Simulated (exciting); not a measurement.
Consider Ca2NF, space group R-3m.

```xyz
4
Lattice="1.7717 1.0229 5.8215 -1.7717 1.0229 5.8215 0.0000 -2.0458 5.8215" Properties=species:S:1:pos:R:3 pbc="T T T"
Ca    0.0000    0.0000   12.8993
Ca    0.0000    0.0000    4.5653
F     0.0000    0.0000    8.7323
N     0.0000    0.0000    0.0000
```

Absorber: atom 1, with 3 N at 2.40 Å and 3 F at 2.63 Å (distorted octahedral, site symmetry 3m). Method: exciting, all-electron LAPW+lo, LDA, spinor conduction states, exchange and screened direct term (singlet BSE), 2×2×2 shifted k points, 30 conduction spinor bands, |G+q| up to 4.5 bohr⁻¹ (4.3 in the exchange term), full RPA screening with nempty = 58, Lorentzian half width 0.25 eV.

Predict the Ca L₂,₃ near-edge structure at this level.

Bound core exciton? Yes on this mesh: the first bright state (over 5 % of the brightest) lies at -2.29 eV from the Kohn–Sham onset and at -3.06 eV from the lowest bare transition of its own mesh; weaker or dark states reach down to -2.64 eV. Maxima (height): -2.1 eV (0.34), -1.2 eV (1.00), 1.5 eV (0.44) and 2.3 eV (0.78).

Energy from the Kohn–Sham onset, core level to the lowest empty state found on the meshes used; Im ε in relative units:

| E (eV) | Im ε |
| --- | --- |
| -4.25 | 0.01 |
| -4.00 | 0.02 |
| -3.75 | 0.02 |
| -3.50 | 0.03 |
| -3.25 | 0.04 |
| -3.00 | 0.06 |
| -2.75 | 0.09 |
| -2.50 | 0.18 |
| -2.25 | 0.30 |
| -2.00 | 0.32 |
| -1.75 | 0.32 |
| -1.50 | 0.57 |
| -1.25 | 0.99 |
| -1.00 | 0.56 |
| -0.75 | 0.24 |
| -0.50 | 0.14 |
| -0.25 | 0.10 |
| 0.00 | 0.09 |
| 0.25 | 0.10 |
| 0.50 | 0.12 |
| 0.75 | 0.13 |
| 1.00 | 0.17 |
| 1.25 | 0.29 |
| 1.50 | 0.43 |
| 1.75 | 0.37 |
| 2.00 | 0.45 |
| 2.25 | 0.77 |
| 2.50 | 0.57 |
| 2.75 | 0.29 |
| 3.00 | 0.19 |
| 3.25 | 0.14 |
| 3.50 | 0.11 |
| 3.75 | 0.11 |
| 4.00 | 0.11 |
| 4.25 | 0.11 |
| 4.50 | 0.09 |
| 4.75 | 0.08 |
| 5.00 | 0.08 |
| 5.25 | 0.07 |
| 5.50 | 0.07 |
| 5.75 | 0.07 |
| 6.00 | 0.06 |
| 6.25 | 0.05 |
| 6.50 | 0.05 |
| 6.75 | 0.05 |
| 7.00 | 0.04 |
| 7.25 | 0.04 |
| 7.50 | 0.04 |
| 7.75 | 0.04 |
| 8.00 | 0.04 |
| 8.25 | 0.03 |
| 8.50 | 0.03 |
| 8.75 | 0.03 |
| 9.00 | 0.03 |
| 9.25 | 0.03 |
| 9.50 | 0.03 |
| 9.75 | 0.04 |
| 10.00 | 0.03 |
| 10.25 | 0.03 |
| 10.50 | 0.03 |

Binding energies aren't converged on 8 k points, and the weak maxima beyond the white lines are largely noise of the mesh. The multiplet shape isn't converged in the kernel cutoffs, and the cutoff of the direct term wasn't varied. Measured L₃ and L₂ lines of such d⁰ ions are about equally strong. The zero comes from the unshifted 4×4×4 ground-state mesh; it is exact only where the band minimum lies on that mesh. The structure is a Materials Project entry, computed there, and may be a hypothetical form.

Wall times in the study that this comes from, which may hold more runs than are used here (exciting, LDA, LAPW, spin-orbit, Ca2NF, 4 atoms), all on 8 MPI ranks of Arm Neoverse V1, shared host:

| run | k-mesh | empty bands | runs | wall time |
| --- | --- | --- | --- | --- |
| SCF | 4×4×4 | – | 2 | 60 to 66 s each |
| core-level BSE | 2×2×2 | 30 | 1 | 29 min |

Each time is that of one step. Some steps read the files of earlier runs, which need not all be listed here.

[Banner, clock and machine lines of the logs are left out without a mark of their own.]

[Logs are printed without paths, hosts, clocks, repeated set-up lines and the standing remarks that a program may print on its own settings, such as how far it seeks lower states.]

[Hosts, paths, dates, database ids (printed as entryN), source tags and the programs' standing remarks are cut or masked in the printed files.]
